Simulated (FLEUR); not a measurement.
# FeAgO2: energy against a fixed spin moment

Wanted: E(M) for FeAgO2, with its minima.

Program: FLEUR MaX-R8.1. Level of theory: PBE; all-electron FLAPW, Dirac cores, scalar-relativistic bands. Results are calculated unless marked as measured.

### 1. The structure

Symmetry: R-3m, No. 166, trigonal system. Conventional cell: a = 3.039 Å, b = 3.039 Å, c = 18.590 Å, α = 90.00°, β = 90.00°, γ = 120.00°. Nearest to Fe lie 6 O at 2.04 Å. Nearest to Ag lie 2 O at 2.07 Å. O has 3 Fe at 2.04 Å and 1 Ag at 2.07 Å nearest. Farther neighbours and most contacts between anions are not listed.

Structure file:

```
Fe Ag O
1.0
     1.51955    0.87731    6.19667
    -1.51955    0.87731    6.19667
     0.00000   -1.75463    6.19667
Fe Ag O
1 1 2
Direct
  0.50000 0.50000 0.50000
  0.00000 0.00000 0.00000
  0.11120 0.11120 0.11120
  0.88880 0.88880 0.88880
```

### 2. The free run

The free run tells which range of moments is worth scanning.

inpgen writes inp.xml from crystal.txt; cutoffs, mixing, functional, smearing and local orbitals are then set in the file. The k list default-1 (kpts.xml, not shown) is a Γ-centred 8×8×8 mesh; where the ranks do not divide the number of points, some are split in two of half the weight.

inp.xml reads:

```
<?xml version="1.0" encoding="UTF-8" standalone="no"?>
<fleurInput fleurInputVersion="0.39">
   <comment>
      FeAgO2
   </comment>
   <calculationSetup>
      <cutoffs Kmax="4.4" Gmax="13.2" GmaxXC="13.2" numbands="0"/>
      <scfLoop itmax="90" minDistance="0.00002" maxIterBroyd="15" imix="Anderson" alpha="0.05" precondParam="0.0" spinf="2.0" sdNocoIR="T"/>
      <coreElectrons ctail="T" frcor="F" kcrel="0" coretail_lmax="0"/>
      <xcFunctional name="pbe" relativisticCorrections="F"/>
      <magnetism jspins="2"/>
      <soc l_soc="F" theta="0.0" phi="0.0" spav="F"/>
      <expertModes spex="0" secvar="F"/>
      <geometryOptimization l_f="F" forcealpha="1.0" forcemix="BFGS" epsdisp="0.00001" epsforce="0.00001"/>
      <ldaU l_linMix="F" mixParam="0.05" spinf="1.0"/>
   </calculationSetup>
   <cell>
      <bzIntegration valenceElectrons="45.0" mode="hist" fermiSmearingEnergy="0.00293995">
         <kPointListSelection listName="default-1"/>
         <xi:include xmlns:xi="http://www.w3.org/2001/XInclude" href="kpts.xml"> </xi:include>
      </bzIntegration>
      <xi:include xmlns:xi="http://www.w3.org/2001/XInclude" href="sym.xml"> </xi:include>
      <bulkLattice scale="1.0">
         <bravaisMatrix>
            <row-1>    2.8715333326170325     1.6578805425142364    11.7100028855009892</row-1>
            <row-2>   -2.8715333326170325     1.6578805425142364    11.7100028855009892</row-2>
            <row-3>    0.0000000000000000    -3.3157610851985480    11.7100028854820923</row-3>
         </bravaisMatrix>
      </bulkLattice>
   </cell>
   <atomSpecies>
      <species name="Iron (Fe) 4.001" element="Fe" atomicNumber="26">
         <mtSphere radius="2.4" gridPoints="793" logIncrement="0.015"/>
         <atomicCutoffs lmax="10" lnonsphr="8"/>
         <electronConfig flipSpins="F">
            <coreConfig>(1s1/2) (2s1/2) (2p1/2) (2p3/2)</coreConfig>
            <valenceConfig>(3s1/2) (3p1/2) (3p3/2) (4s1/2) (3d3/2) (3d5/2)</valenceConfig>
            <stateOccupation state="(3d3/2)" spinUp="2.0" spinDown="0.4"/>
            <stateOccupation state="(3d5/2)" spinUp="3.0" spinDown="0.6"/>
         </electronConfig>
         <energyParameters s="4" p="4" d="3" f="4"/>
         <lo type="SCLO" l="0" n="3" eDeriv="0"/>
         <lo type="SCLO" l="1" n="3" eDeriv="0"/>
      </species>
      <species name="Silver (Ag)" element="Ag" atomicNumber="47">
         <mtSphere radius="2.45" gridPoints="811" logIncrement="0.016"/>
         <atomicCutoffs lmax="10" lnonsphr="8"/>
         <electronConfig flipSpins="F">
            <coreConfig>(1s1/2) (2s1/2) (2p1/2) (2p3/2) (3s1/2) (3p1/2) (3p3/2) (4s1/2) (3d3/2) (3d5/2)</coreConfig>
            <valenceConfig>(4p1/2) (4p3/2) (5s1/2) (4d3/2) (4d5/2)</valenceConfig>
            <stateOccupation state="(5s1/2)" spinUp="0.500000" spinDown="0.500000"/>
         </electronConfig>
         <energyParameters s="5" p="5" d="4" f="4"/>
         <lo type="SCLO" l="1" n="4" eDeriv="0"/>
      </species>
      <species name="Oxygen (O)" element="O" atomicNumber="8">
         <mtSphere radius="1.35" gridPoints="447" logIncrement="0.023"/>
         <atomicCutoffs lmax="6" lnonsphr="4"/>
         <electronConfig flipSpins="F">
            <coreConfig>(1s1/2)</coreConfig>
            <valenceConfig>(2s1/2) (2p1/2) (2p3/2)</valenceConfig>
            <stateOccupation state="(2p1/2)" spinUp="0.666667" spinDown="0.666667"/>
            <stateOccupation state="(2p3/2)" spinUp="1.333333" spinDown="1.333333"/>
         </electronConfig>
         <energyParameters s="2" p="2" d="3" f="4"/>
      </species>
   </atomSpecies>
   <atomGroups>
      <atomGroup species="Iron (Fe) 4.001">
         <relPos label="                   1">1.000/2.000 1.000/2.000 1.000/2.000</relPos>
         <force calculate="T" relaxXYZ="TTT"/>
      </atomGroup>
      <atomGroup species="Silver (Ag)">
         <relPos label="                   2">.0000000000 .0000000000 .0000000000</relPos>
         <force calculate="T" relaxXYZ="TTT"/>
      </atomGroup>
      <atomGroup species="Oxygen (O)">
         <relPos label="                   3">.1112000000 .1112000000 .1112000000</relPos>
         <relPos label="                   4">-.1112000000 -.1112000000 -.1112000000</relPos>
         <force calculate="T" relaxXYZ="TTT"/>
      </atomGroup>
   </atomGroups>
   <output dos="F" band="F" slice="F">
      <bandDOS minEnergy="-.5*Htr" maxEnergy="0.5*Htr" sigma="0.015" storeEVData="T"/>
      <plotting iplot="0" polar="F">
         <plot TwoD="T" vec1="  1.0  0.0  0.0" vec2="  0.0  1.0  0.0" vec3="  0.0  0.0  1.0" zero="  0.0  0.0  0.0" file="plot"/>
      </plotting>
      <moessbauerParams electricFieldGradient="F" isomerShift="F" coreHyperfine="F" valenceHyperfine="F"/>
   </output>
</fleurInput>
```

crystal.txt reads:

```
FeAgO2
&input film=F cartesian=F /
1.51954999999  0.87731260151  6.19666666670
-1.51954999999  0.87731260151  6.19666666670
0.00000000000  -1.75462520311  6.19666666669
1.8897261246
1.0 1.0 1.0

4
26 0.50000000000  0.50000000000  0.50000000000 : 4.001
47 0.00000000000  0.00000000000  0.00000000000
8 0.11120000000  0.11120000000  0.11120000000
8 0.88880000000  0.88880000000  0.88880000000

&kpt div1=8 div2=8 div3=8 gamma=T /
```

Run with:

```bash
$ OMP_NUM_THREADS=1 inpgen -f crystal.txt > inpgen.log  # inp.xml is then edited as shown
$ OMP_NUM_THREADS=1 mpirun -n 4 fleur_MPI > fleur.log
```

What it wrote:

```text
Welcome to FLEUR        (www.flapw.de)
      MaX-Release 8.1          (www.max-centre.eu)

 ========== k-point set info ==========
 Selected k-point list: default-1
 k-point list type: mesh
 0 x 0 x 0
 Number of k points: 68

 ------------Calculation Setup---------------------------
 Number of MPI-tasks      :            4
 Number of PE/node        :            4
 Number of OMP-threads    :            1
 k-points in parallel     :            4
 pe's per k-point         :            1
 No of k-point loops      :           17
 Eigenvalue solver        :       lapack
 Number of basis functions:          513
 Approximate size of matrices (H+S) per k-point:         0.004 GB
 --------------------------------------------------------
 Iteration:     1   Distance:      29.99367160 me/bohr^3
 Iteration:     2   Distance:      23.11285288 me/bohr^3
 Iteration:     3   Distance:      19.96549756 me/bohr^3
 Iteration:     4   Distance:      10.73664761 me/bohr^3
 Iteration:     5   Distance:       9.17347486 me/bohr^3
 Iteration:     6   Distance:       7.90713814 me/bohr^3
 Iteration:     7   Distance:       5.80363478 me/bohr^3
 Iteration:     8   Distance:       2.09104364 me/bohr^3
 Iteration:     9   Distance:       1.57874432 me/bohr^3
 Iteration:    10   Distance:       0.90330760 me/bohr^3
[... 16 iterations left out ...]
 Iteration:    27   Distance:       0.00199742 me/bohr^3
 Iteration:    28   Distance:       0.00098771 me/bohr^3
 Iteration:    29   Distance:       0.00033704 me/bohr^3
 Iteration:    30   Distance:       0.00028582 me/bohr^3
 Iteration:    31   Distance:       0.00016156 me/bohr^3
 Iteration:    32   Distance:       0.00006333 me/bohr^3
 Iteration:    33   Distance:       0.00002271 me/bohr^3
 Iteration:    34   Distance:       0.00002697 me/bohr^3
 Iteration:    35   Distance:       0.00002125 me/bohr^3
 Iteration:    36   Distance:       0.00000896 me/bohr^3

 ********************************************************************
 Run finished successfully
 Stop message:
   all done
 ********************************************************************

--- out.xml (last complete iteration) ---
<iteration numberForCurrentRun="   36" overallNumber="   36">
         [... left out ...]
         <bandgap value="0.0020538001" units="eV"/>
         <sumValenceSingleParticleEnergies value="-25.2678896473" units="Htr"/>
         <FermiEnergy value="0.2670122581" units="Htr"/>
         <valenceDensity>
            <mtCharges spin="1">
               <mtCharge atomType="1" total="9.3751027" s="1.1876583" p="3.2484926" d="4.8526262" f="0.0599979"/>
               <mtCharge atomType="2" total="7.8546126" s="0.1813072" p="3.1087482" d="4.5321611" f="0.0228180"/>
               <mtCharge atomType="3" total="2.2519301" s="0.6841173" p="1.5636762" d="0.0035981" f="0.0004577"/>
            </mtCharges>
            <mtCharges spin="2">
               <mtCharge atomType="1" total="5.5312581" s="1.1624647" p="3.2236821" d="1.0656939" f="0.0562290"/>
               <mtCharge atomType="2" total="7.7842778" s="0.1610964" p="3.0962595" d="4.4975692" f="0.0207675"/>
               <mtCharge atomType="3" total="2.0296369" s="0.6638870" p="1.3630774" d="0.0024018" f="0.0002281"/>
            </mtCharges>
            <spinDependentCharge spin="1" total="24.7666773" interstitial="3.0331017" mtSpheres="21.7335756"/>
            <spinDependentCharge spin="2" total="20.2333227" interstitial="2.8585130" mtSpheres="17.3748097"/>
            <totalCharge value="45.0000000000"/>
         </valenceDensity>
         [... left out ...]
         <allElectronCharges>
            <spinDependentCharge spin="1" total="46.7666773" interstitial="3.0335544" mtSpheres="43.7331229"/>
            <spinDependentCharge spin="2" total="42.2333227" interstitial="2.8589651" mtSpheres="39.3743576"/>
            <totalCharge value="88.9999999831"/>
         </allElectronCharges>
         <magneticMomentsInMTSpheres units="muBohr">
            <globalMagMoment atomType="1" vec="0.00000   0.00000   3.84384"/>
            <localMagMoment atomType="1" vec="0.00000   0.00000   3.84384"/>
            <globalMagMoment atomType="2" vec="0.00000   0.00000   0.07033"/>
            <localMagMoment atomType="2" vec="0.00000   0.00000   0.07033"/>
            <globalMagMoment atomType="3" vec="0.00000   0.00000   0.22229"/>
            <localMagMoment atomType="3" vec="0.00000   0.00000   0.22229"/>
         </magneticMomentsInMTSpheres>
         <moessbauerParams unitsHFF="kG" unitsIS="e/bohr^3" unitsEFG="Htr/bohr^2">
         </moessbauerParams>
         <totalEnergy value="    -6740.5645624850" units="Htr">
            <sumOfEigenvalues value="    -3994.9920402437">
               <coreElectrons value="-3969.7241505963"/>
               <valenceElectrons value="-25.2678896473"/>
            </sumOfEigenvalues>
            <densityCoulombPotentialIntegral value="-10709.7099470010"/>
            <densityEffectivePotentialIntegral value="-10999.2727462424"/>
            <chargeDenXCDenIntegral value="-222.4835220688"/>
            <FockExchangeEnergyValence value="0.0000000000"/>
            <FockExchangeEnergyCore value="0.0000000000"/>
            <atomTypeDependentContributions atomType="1">
               <electronNucleiInteractionDifferentMTs value="1519.5048231386"/>
               <MadelungTerm value="-9.1751890494"/>
            </atomTypeDependentContributions>
            <atomTypeDependentContributions atomType="2">
               <electronNucleiInteractionDifferentMTs value="6436.9559590193"/>
               <MadelungTerm value="-19.5554197985"/>
            </atomTypeDependentContributions>
            <atomTypeDependentContributions atomType="3">
               <electronNucleiInteractionDifferentMTs value="171.3466163625"/>
               <MadelungTerm value="-10.9687655460"/>
            </atomTypeDependentContributions>
            <tkbTimesEntropy value="0.0023813926"/>
            <freeEnergy value="-6740.5669438776"/>
            <extrapolationTo0K value="-6740.5657531813"/>
         </totalEnergy>
         <densityConvergence units="me/bohr^3">
            <chargeDensity spin="1" distance="0.0000046396"/>
            <chargeDensity spin="2" distance="0.0000062545"/>
            <overallChargeDensity distance="0.0000063993"/>
            <spinDensity distance="0.0000089631"/>
         </densityConvergence>
      </iteration>
```

The job ended after 3.3 min (4 MPI ranks of Arm Neoverse V1, shared host; peak memory 0.35 GiB).

Spin moment in the muffin-tin sphere by atom:

| atom | spin moment in the muffin-tin sphere (μB) |
| --- | --- |
| Fe1 | 3.84 |
| Ag2 | 0.07 |
| O3 | 0.22 |
| O4 | 0.22 |

This step gave:

| Quantity | Value |
| --- | --- |
| free energy | -183420.1706 eV |
| program's band gap on this mesh (in a metal only a level spacing) | 0.002054 eV |
| magnetization | 4.533 μB |
| final state | ferromagnetic |

After 36 cycles the largest moment stands at 3.84 μB.

### 3. No spin polarisation

Changes to inp.xml since step 2:

```diff
@@ -10,3 +10,3 @@
       <xcFunctional name="pbe" relativisticCorrections="F"/>
-      <magnetism jspins="2"/>
+      <magnetism jspins="1"/>
       <soc l_soc="F" theta="0.0" phi="0.0" spav="F"/>
@@ -31,3 +31,3 @@
    <atomSpecies>
-      <species name="Iron (Fe) 4.001" element="Fe" atomicNumber="26">
+      <species name="Iron (Fe)" element="Fe" atomicNumber="26">
          <mtSphere radius="2.4" gridPoints="793" logIncrement="0.015"/>
@@ -37,4 +37,4 @@
             <valenceConfig>(3s1/2) (3p1/2) (3p3/2) (4s1/2) (3d3/2) (3d5/2)</valenceConfig>
-            <stateOccupation state="(3d3/2)" spinUp="2.0" spinDown="0.4"/>
-            <stateOccupation state="(3d5/2)" spinUp="3.0" spinDown="0.6"/>
+            <stateOccupation state="(3d3/2)" spinUp="1.200000" spinDown="1.200000"/>
+            <stateOccupation state="(3d5/2)" spinUp="1.800000" spinDown="1.800000"/>
          </electronConfig>
@@ -68,3 +68,3 @@
    <atomGroups>
-      <atomGroup species="Iron (Fe) 4.001">
+      <atomGroup species="Iron (Fe)">
          <relPos label="                   1">1.000/2.000 1.000/2.000 1.000/2.000</relPos>
```

Changes to crystal.txt since step 2:

```diff
@@ -9,3 +9,3 @@
 4
-26 0.50000000000  0.50000000000  0.50000000000 : 4.001
+26 0.50000000000  0.50000000000  0.50000000000
 47 0.00000000000  0.00000000000  0.00000000000
```

What it wrote:

```text
[banner, memory and clock lines left out]
Welcome to FLEUR        (www.flapw.de)
      MaX-Release 8.1          (www.max-centre.eu)

 ========== k-point set info ==========
 Selected k-point list: default-1
 k-point list type: mesh
 0 x 0 x 0
 Number of k points: 68

 [... set-up left out ...]
 Iteration:     1   Distance:      53.44669038 me/bohr^3
 Iteration:     2   Distance:      35.06485002 me/bohr^3
 Iteration:     3   Distance:      30.91806164 me/bohr^3
 Iteration:     4   Distance:      23.89464007 me/bohr^3
 Iteration:     5   Distance:      18.62961952 me/bohr^3
 Iteration:     6   Distance:      15.63539398 me/bohr^3
 Iteration:     7   Distance:       8.16094070 me/bohr^3
 Iteration:     8   Distance:       5.62293289 me/bohr^3
[... lines left out ...]
 Iteration:    22   Distance:       0.00123929 me/bohr^3
 Iteration:    23   Distance:       0.00092225 me/bohr^3
 Iteration:    24   Distance:       0.00039854 me/bohr^3
 Iteration:    25   Distance:       0.00003519 me/bohr^3
 Iteration:    26   Distance:       0.00002326 me/bohr^3
 Iteration:    27   Distance:       0.00001293 me/bohr^3

 ********************************************************************
 Run finished successfully
 Stop message:
   all done
 ********************************************************************

--- out.xml (last complete iteration) ---
<iteration numberForCurrentRun="   27" overallNumber="   27">
         [... left out ...]
         <bandgap value="0.0007375646" units="eV"/>
         <sumValenceSingleParticleEnergies value="-24.9687354083" units="Htr"/>
         <FermiEnergy value="0.2544447224" units="Htr"/>
         [... left out ...]
         <totalEnergy value="    -6740.5496772187" units="Htr">
            <sumOfEigenvalues value="    -3994.9423635545">
               <coreElectrons value="-3969.9736281462"/>
               <valenceElectrons value="-24.9687354083"/>
            </sumOfEigenvalues>
         [... left out ...]
            <freeEnergy value="-6740.5548760935"/>
            <extrapolationTo0K value="-6740.5522766561"/>
         </totalEnergy>
         <densityConvergence units="me/bohr^3">
            <chargeDensity spin="1" distance="0.0000129274"/>
         </densityConvergence>
      </iteration>
```

It took 83 s on 4 MPI ranks; peak memory 0.28 GiB; 5.5 min of CPU time.

This step gave:

* free energy: -183419.8422 eV
* program's band gap on this mesh (in a metal only a level spacing): 7.38e-4 eV
* final state: non-magnetic (no spin polarisation)

Its energy lies +328.4 meV a cell from the free run's.

### 4. Moment fixed at 4.59 μB

Two Fermi energies hold the total moment; the run starts from the free run's density.

Changes to inp.xml since step 3:

```diff
@@ -10,3 +10,3 @@
       <xcFunctional name="pbe" relativisticCorrections="F"/>
-      <magnetism jspins="1"/>
+      <magnetism jspins="2" fixed_moment="4.59"/>
       <soc l_soc="F" theta="0.0" phi="0.0" spav="F"/>
@@ -31,3 +31,3 @@
    <atomSpecies>
-      <species name="Iron (Fe)" element="Fe" atomicNumber="26">
+      <species name="Iron (Fe) 4.001" element="Fe" atomicNumber="26">
          <mtSphere radius="2.4" gridPoints="793" logIncrement="0.015"/>
@@ -37,4 +37,4 @@
             <valenceConfig>(3s1/2) (3p1/2) (3p3/2) (4s1/2) (3d3/2) (3d5/2)</valenceConfig>
-            <stateOccupation state="(3d3/2)" spinUp="1.200000" spinDown="1.200000"/>
-            <stateOccupation state="(3d5/2)" spinUp="1.800000" spinDown="1.800000"/>
+            <stateOccupation state="(3d3/2)" spinUp="2.0" spinDown="0.4"/>
+            <stateOccupation state="(3d5/2)" spinUp="3.0" spinDown="0.6"/>
          </electronConfig>
@@ -68,3 +68,3 @@
    <atomGroups>
-      <atomGroup species="Iron (Fe)">
+      <atomGroup species="Iron (Fe) 4.001">
          <relPos label="                   1">1.000/2.000 1.000/2.000 1.000/2.000</relPos>
```

Run with:

```bash
$ OMP_NUM_THREADS=1 mpirun -n 4 fleur_MPI > fleur.log
```

What it wrote:

```text
[banner, memory and clock lines left out]
Welcome to FLEUR        (www.flapw.de)
      MaX-Release 8.1          (www.max-centre.eu)

 ========== k-point set info ==========
 Selected k-point list: default-1
 k-point list type: mesh
 0 x 0 x 0
 Number of k points: 68

 [... set-up left out ...]
 Iteration:     1   Distance:       0.64328385 me/bohr^3
 Iteration:     2   Distance:       0.59960278 me/bohr^3
 Iteration:     3   Distance:       0.40305822 me/bohr^3
 Iteration:     4   Distance:       0.09203552 me/bohr^3
 Iteration:     5   Distance:       0.07105021 me/bohr^3
 Iteration:     6   Distance:       0.02760419 me/bohr^3
 Iteration:     7   Distance:       0.01259943 me/bohr^3
 Iteration:     8   Distance:       0.01049488 me/bohr^3
[... lines left out ...]
 Iteration:    13   Distance:       0.00039393 me/bohr^3
 Iteration:    14   Distance:       0.00027639 me/bohr^3
 Iteration:    15   Distance:       0.00014488 me/bohr^3
 Iteration:    16   Distance:       0.00012964 me/bohr^3
 Iteration:    17   Distance:       0.00008524 me/bohr^3
 Iteration:    18   Distance:       0.00001961 me/bohr^3

 ********************************************************************
 Run finished successfully
 Stop message:
   all done
 ********************************************************************

--- out.xml (last complete iteration) ---
<iteration numberForCurrentRun="   18" overallNumber="   54">
         [... left out ...]
         <bandgap value="0.0200805568" units="eV"/>
         <sumValenceSingleParticleEnergies value="-12.6874000615" units="Htr"/>
         <bandgap value="0.0040860157" units="eV"/>
         <sumValenceSingleParticleEnergies value="-25.2751749849" units="Htr"/>
         <FermiEnergy value="0.2663524714" units="Htr"/>
         <FixedTotalMoment fermiEnergyUp="0.2673359803" fermiEnergyDown="0.2663524714" units="Htr"/>
         [... left out ...]
         <magneticMomentsInMTSpheres units="muBohr">
            <globalMagMoment atomType="1" vec="0.00000   0.00000   3.87434"/>
            <globalMagMoment atomType="2" vec="0.00000   0.00000   0.07327"/>
            <globalMagMoment atomType="3" vec="0.00000   0.00000   0.23106"/>
         </magneticMomentsInMTSpheres>
         [... left out ...]
         <totalEnergy value="    -6740.5647134527" units="Htr">
            <sumOfEigenvalues value="    -3994.9988109369">
               <coreElectrons value="-3969.7236359520"/>
               <valenceElectrons value="-25.2751749849"/>
            </sumOfEigenvalues>
         [... left out ...]
            <freeEnergy value="-6740.5669242812"/>
            <extrapolationTo0K value="-6740.5658188669"/>
         </totalEnergy>
         <densityConvergence units="me/bohr^3">
            <chargeDensity spin="1" distance="0.0000119983"/>
            <chargeDensity spin="2" distance="0.0000098944"/>
            <overallChargeDensity distance="0.0000196077"/>
            <spinDensity distance="0.0000099626"/>
         </densityConvergence>
      </iteration>
```

It took 99 s on 4 MPI ranks; peak memory 0.35 GiB; 6.6 min of CPU time.

This step gave:

| Quantity | Value |
| --- | --- |
| magnetization | 4.59 μB |

Its energy lies +0.5 meV a cell from the free run's.

(Part 1 of 2 ends here.)

[Logs and program files are shortened in this print: banners, set-up blocks, solver, clock and traceback lines can be left out without a mark of their own.]

[Logs are printed without paths, hosts, clocks, repeated set-up lines and the standing remarks that a program may print on its own settings, such as how far it seeks lower states.]

[Hosts, paths, dates, database ids (printed as entryN), source tags and the programs' standing remarks are cut or masked in the printed files.]

[Where a cell is said to come from a database of computed structures, the database is the Materials Project.]
